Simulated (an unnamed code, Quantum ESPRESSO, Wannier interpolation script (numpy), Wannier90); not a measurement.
# Berry curvature and Hall response of AlFe3, part 3 of 4

Aim: the intrinsic anomalous Hall and Nernst conductivities of AlFe3, and how far they are converged.

Quantum ESPRESSO and Wannier90; PBE, plane waves, spinors with spin–orbit coupling; Wannier interpolation.

So far. Step 2 (The state with spin–orbit coupling): The run ends ferromagnetic, in the typed pattern.

## (9) Sums over the zone

Level of this step: Wannier interpolation of PBE plane-wave DFT on spinors with spin-orbit coupling, PseudoDojo norm-conserving fully relativistic potentials; rigid bands, intrinsic parts; majority spin along the axis (Wannier interpolation script (numpy)).

The Berry curvature peaks sharply where spin–orbit coupling splits states near the Fermi energy, so the sum is repeated on finer meshes, and a temperature smooths the occupation step.

A script takes Wannier90's subspace and gauge as they are, with no iterations of its own, and reads the exact spin matrices. Pairs of states closer than 0.02 eV are damped in the spin and orbital sums (the key broadening serves the optics alone). Meshes are rounded to multiples of the Wannier mesh, and the results are averaged over the point group, which imposes its zeros and equalities. Vectors are given as (σ_yz, σ_zx, σ_xy). The axis is that of the majority spin, which the programs print as a positive magnetization (up less down electrons); the magnetic moment of electrons points against their spin, so papers that count along it give the other sign.

The input, berry.in:

```
seed = w
model = wannier90
reduce_mesh = true
fermi_energy = 15.84453
temperature = 300
threads = 8
electrons = 27
moments = -0.056 -0.056 -0.056  1.425 1.425 1.425  1.238 1.238 1.238  1.238 1.238 1.238
meshes = 20 20 20  40 40 40  64 64 64
outer_window = 6.01 59.04
frozen_window = 6.01 18.84
broadening = 0.1
plane = -0.5 -0.5 -0.0  1 0 0  0 1 0
plane_points = 61
node_window = 0.2
node_mesh = 10
```

The run is started by

```sh
$ python berry.py berry.in
```

The program printed:

```text
Wannier interpolation of Berry-phase quantities

 bands 126, functions 62, k-points 64 (4 4 4), neighbours 8
 states in the outer window: 113 to 124; frozen: 32 to 38
 subspace: Omega_I = 38.8013 A^2 [...]; least singular value of the projections 2.63e-01; [...]; share on the trial orbitals 0.9751
 total spread 48.0713 A^2
   n      centre (A)                     spread (A^2)
   1   -0.2048   -0.3177   -0.3363     1.0171
   2   -0.2622   -0.1841   -0.3934     1.0167
   3   -0.1550   -0.1280    0.4643     1.0163
   4   -0.2056   -0.1730    0.4304     1.0168
   5    0.5044   -0.0293   -0.0260     1.0155
   6    0.4818   -0.1554   -0.0318     1.0159
[...]
sums are averaged over 12 operations of the point group (6 with time reversal)
 Fermi level of the model for 27 electrons at 300 K: 15.8158 eV (-29 meV from the typed one)
 model ready after 23 s

 anomalous Hall conductivity at the Fermi level (S/cm)
   mesh            T = 0: yz          zx          xy    |  T: yz          zx          xy       seconds   points summed
   20   20   20        -26.0       -26.0       -26.0  |      -297.9      -297.9      -297.9      23.7      8000
   40   40   40       -309.2      -309.2      -309.2  |      -328.5      -328.5      -328.5      22.1      7424
   64   64   64       -342.7      -342.7      -342.7  |      -314.1      -314.1      -314.1      72.7     26688
 mesh 20 20 20: spin Hall z:xy x:yz y:zx       9.2       9.2       9.2; orbital    1832.8    1832.8    1832.8; Nernst  -1.966  -1.966  -1.966
 mesh 40 40 40: spin Hall z:xy x:yz y:zx      15.7      15.7      15.7; orbital    1825.8    1825.8    1825.8; Nernst  -1.883  -1.883  -1.883
 mesh 64 64 64: spin Hall z:xy x:yz y:zx       6.2       6.2       6.2; orbital    1830.0    1830.0    1830.0; Nernst  -1.810  -1.810  -1.810
 largest part removed by the averaging on the shifted mesh 20 20 20 (noise of model and mesh): ahc 59, shc 30, ohc 21

 at the Fermi level, T = 300 K: states below 27.000, density of states 4.114 /eV a cell
 anomalous Nernst conductivity yz zx xy (A/(m K)):    -1.810    -1.810    -1.810
 plasma energies xx yy zz (eV):    4.598    4.598    4.598
 spin moment of the model (muB):    3.704    3.704    3.704
 orbital moment about the atoms (muB):   0.1373   0.1373   0.1373
 spin Hall conductivity ((hbar/e) S/cm); rows current, columns field
   x         0.0      -73.3       73.3
           122.5      -18.4        6.2
          -122.5       -6.2       18.4
   y        18.4     -122.5       -6.2
            73.3        0.0      -73.3
             6.2      122.5      -18.4
   z       -18.4        6.2      122.5
            -6.2       18.4     -122.5
           -73.3       73.3        0.0
 orbital (atom-centred) Hall conductivity ((hbar/e) S/cm); rows current, columns field
   x         0.0        1.1       -1.1
            11.4       -7.0     1830.0
           -11.4    -1830.0        7.0
   y         7.0      -11.4    -1830.0
            -1.1        0.0        1.1
          1830.0       11.4       -7.0
   z        -7.0     1830.0       11.4
         -1830.0        7.0      -11.4
             1.1       -1.1        0.0
[...]
curvature map on 61 x 61 points: largest |Omega| x y z (A^2)     1048.5     1035.8      256.1

 touching points of neighbouring bands within 0.2 eV: 40 found (60 s; the search isn't exhaustive)
    k (fractional)              lower band  E-EF (eV)  Chern number
  -0.3841   0.0143   0.0080       28       0.110 line or unresolved
   0.4787   0.1159  -0.4618       27      -0.133 line or unresolved
   0.4981   0.4447   0.0818       27      -0.075 line or unresolved
   0.0895  -0.4950   0.4531       27      -0.086 line or unresolved
   0.4355  -0.0137   0.1981       27      -0.048 line or unresolved
   0.0134  -0.4172   0.0104       28       0.038 line or unresolved
  -0.0088   0.4389   0.2054       27      -0.048 line or unresolved
  -0.0174   0.2008   0.4338       27      -0.044 line or unresolved
   0.1971  -0.0167   0.4338       27      -0.046 line or unresolved
   0.2071   0.4369  -0.0101       27      -0.040 line or unresolved
  -0.2547   0.0215   0.3394       26      -0.196 line or unresolved
   0.0160  -0.2506   0.3388       26      -0.197 line or unresolved
   0.4463  -0.0645  -0.4717       29      -0.038 line or unresolved
   0.3306   0.0103  -0.2691       26      -0.193 line or unresolved
   0.0134   0.3326  -0.2664       26      -0.194 line or unresolved
  -0.3073   0.1936   0.3958       29       0.187 line or unresolved
   0.4349   0.1962  -0.0101       27      -0.041 line or unresolved
  -0.4654   0.4539  -0.0622       29      -0.035 line or unresolved
  -0.0630   0.4497  -0.4672       29      -0.037 line or unresolved
  -0.0609  -0.4659   0.4542       29      -0.033 line or unresolved
  -0.2751   0.3273   0.0112       26      -0.194 line or unresolved
   0.3983   0.4837  -0.0651       29      -0.040 line or unresolved
   0.4839  -0.0656   0.3991       29      -0.039 line or unresolved
   0.3241  -0.2792   0.0071       26      -0.194 line or unresolved
  -0.4478   0.4352   0.4337       28      -0.064       +1
   0.4338   0.4330  -0.4492       28      -0.063       +1
   0.4359  -0.4468   0.4355       28      -0.066       +1
  -0.0050  -0.4288  -0.4793       29       0.020 line or unresolved
  -0.4273  -0.4774  -0.0036       29       0.021 line or unresolved
  -0.4755  -0.0015  -0.4272       29       0.023 line or unresolved
   0.2523  -0.3084  -0.1235       27      -0.113 line or unresolved
  -0.1400  -0.3383  -0.3380       26       0.182 line or unresolved
  -0.1241  -0.3017   0.2530       27      -0.105 line or unresolved
  -0.3033  -0.1182   0.2568       27      -0.113 line or unresolved
  -0.1109   0.2613  -0.3090       27      -0.130 line or unresolved
   0.2542  -0.1241  -0.2925       27      -0.091 line or unresolved
  -0.1984  -0.4356   0.0097       27      -0.042 line or unresolved
  -0.3937   0.3185   0.3005       27      -0.169 line or unresolved
   0.3103   0.3137  -0.3944       27      -0.169 line or unresolved
  -0.4349  -0.2053   0.0140       27      -0.039 line or unresolved

 done after 236 s
```

Wall time 3.9 min (8 threads of Arm Neoverse N1, shared host); peak memory 0.94 GiB; 19 min of CPU time.

Counting electrons on the dense mesh moves the Fermi energy by -29 meV from the typed one; the mesh and smearing of the self-consistent run and the miss of the model all enter. All sums of the script use the moved value.

The model follows the run's bands within 1.5 eV of the Fermi energy to 10 meV r.m.s. and 87 meV at worst, inside the 50 and 400 meV that were set as limits.

On the meshes from coarse to fine the Hall conductivity along the spin axis at 300 K reads -516, -569 and -544 S/cm. The last step changes it by about 5 %.

T = 300 K, mesh [64, 64, 64]. Table of anomalous Hall conductivity, yz = zx = xy by shift of the Fermi energy, zero at the neutral filling:

shift of the Fermi energy (eV), anomalous Hall conductivity, yz = zx = xy (S/cm) and a bar from the least value:
```
    -1.50       -320 #################
    -1.35        -23 #############################
    -1.20        -38 ############################
    -1.05        -56 ############################
    -0.95          4 ##############################
    -0.80       -384 ##############
    -0.65       -720 
    -0.50       -651 ###
    -0.35       -495 #########
    -0.20       -219 #####################
    -0.05       -424 ############
     0.00       -314 #################
     0.05       -178 ######################
     0.20        -25 #############################
     0.35        -11 #############################
     0.50        -62 ###########################
     0.65        -54 ############################
     0.80          0 ##############################
     0.95        -30 #############################
     1.05        -58 ###########################
     1.20       -103 ##########################
     1.35        -83 ##########################
     1.50       -287 ##################
```

Bands and moments of 0 K. The anomalous Nernst conductivity, yz = zx = xy by T:

```
T (K)  anomalous Nernst conductivity, yz = zx = xy (A/(m K))
   50                                                 -0.227
  100                                                 -0.636
  150                                                  -1.09
  200                                                  -1.44
  300                                                  -1.81
  400                                                  -1.92
  500                                                  -1.91
```

Sign(Ω) log10(1 + |Ω|/Å²), Ω along x of the filled states over k along [1.0, 0.0, 0.0] and k along [0.0, 1.0, 0.0].

Ten even steps from '_' (-1.01) to '@' (1.24), each cell a mean:
```
====**--++++==++++++####========++****++++++==++++++--**====
..======++++++++**##%%==**##****++==--==----======++**..--::
--==++++++++++++**%%@@@@%%++--++++==--==--....::--====__--::
==========++++****##****++========================++++++====
++++++++++++****##++++++==========================++**++====
++++++++++++**++++++================================##**==++
++******++##++++++==================================****==++
**####--++**++++========================================++++
##++==--**++++========================================%%++##
====::##**++========================================----**++
==--__::++==========================================::__++==
==::__::==========================================++..__--==
++**++--==========================================**##::====
##++%%==========================================++**--==++##
++++++======================================++++**++::####**
++==####==================================++++++**==++****++
++==**##================================++++++**++++++++++++
++==****++==========================++++++##****++++++++++++
====**++++++======================++****##****++++==========
__::..====--::::..====--++**++::++%%@@@@%%**++++++++++++==..
::::::**++======--====--==++++**##++==%%##**++++++++======..
====**++++++====++++++##**++======++####++++++++++**::**====
```
Columns: k along [1.0, 0.0, 0.0] from -0.5 to 0.5; rows upwards: k along [0.0, 1.0, 0.0] from -0.5 to 0.5.

Touching points found near the Fermi energy:

```
     k1       k2       k3  lower band of the model  E - EF (eV)  Chern number (0: line or unresolved)
-0.3841   0.0143    0.008                       28         0.11                                     0
 0.4787   0.1159  -0.4618                       27       -0.133                                     0
 0.4981   0.4447   0.0818                       27       -0.075                                     0
 0.0895   -0.495   0.4531                       27       -0.086                                     0
 0.4355  -0.0137   0.1981                       27       -0.048                                     0
 0.0134  -0.4172   0.0104                       28        0.038                                     0
-0.0088   0.4389   0.2054                       27       -0.048                                     0
-0.0174   0.2008   0.4338                       27       -0.044                                     0
 0.1971  -0.0167   0.4338                       27       -0.046                                     0
 0.2071   0.4369  -0.0101                       27        -0.04                                     0
-0.2547   0.0215   0.3394                       26       -0.196                                     0
  0.016  -0.2506   0.3388                       26       -0.197                                     0
 0.4463  -0.0645  -0.4717                       29       -0.038                                     0
 0.3306   0.0103  -0.2691                       26       -0.193                                     0
 0.0134   0.3326  -0.2664                       26       -0.194                                     0
-0.3073   0.1936   0.3958                       29        0.187                                     0
 0.4349   0.1962  -0.0101                       27       -0.041                                     0
-0.4654   0.4539  -0.0622                       29       -0.035                                     0
 -0.063   0.4497  -0.4672                       29       -0.037                                     0
-0.0609  -0.4659   0.4542                       29       -0.033                                     0
-0.2751   0.3273   0.0112                       26       -0.194                                     0
 0.3983   0.4837  -0.0651                       29        -0.04                                     0
 0.4839  -0.0656   0.3991                       29       -0.039                                     0
 0.3241  -0.2792   0.0071                       26       -0.194                                     0
-0.4478   0.4352   0.4337                       28       -0.064                                     1
 0.4338    0.433  -0.4492                       28       -0.063                                     1
 0.4359  -0.4468   0.4355                       28       -0.066                                     1
 -0.005  -0.4288  -0.4793                       29         0.02                                     0
-0.4273  -0.4774  -0.0036                       29        0.021                                     0
-0.4755  -0.0015  -0.4272                       29        0.023                                     0
 0.2523  -0.3084  -0.1235                       27       -0.113                                     0
  -0.14  -0.3383   -0.338                       26        0.182                                     0
-0.1241  -0.3017    0.253                       27       -0.105                                     0
-0.3033  -0.1182   0.2568                       27       -0.113                                     0
-0.1109   0.2613   -0.309                       27        -0.13                                     0
 0.2542  -0.1241  -0.2925                       27       -0.091                                     0
-0.1984  -0.4356   0.0097                       27       -0.042                                     0
-0.3937   0.3185   0.3005                       27       -0.169                                     0
 0.3103   0.3137  -0.3944                       27       -0.169                                     0
-0.4349  -0.2053    0.014                       27       -0.039                                     0
```

(Part 3 of 4 ends here.)

[Logs and program files are shortened in this print: banners, set-up blocks, solver, clock and traceback lines can be left out without a mark of their own.]

[Logs are printed without paths, hosts, clocks, repeated set-up lines and the standing remarks that a program may print on its own settings, such as how far it seeks lower states.]

[Hosts, paths, dates, database ids (printed as entryN), source tags and the programs' standing remarks are cut or masked in the printed files.]

[Where a cell is said to come from a database of computed structures, the database is the Materials Project.]

[Lattice constants of own cells that a recipe calls measured were typed without a cited source.]

[This study's Quantum ESPRESSO runs used version 7.5.]
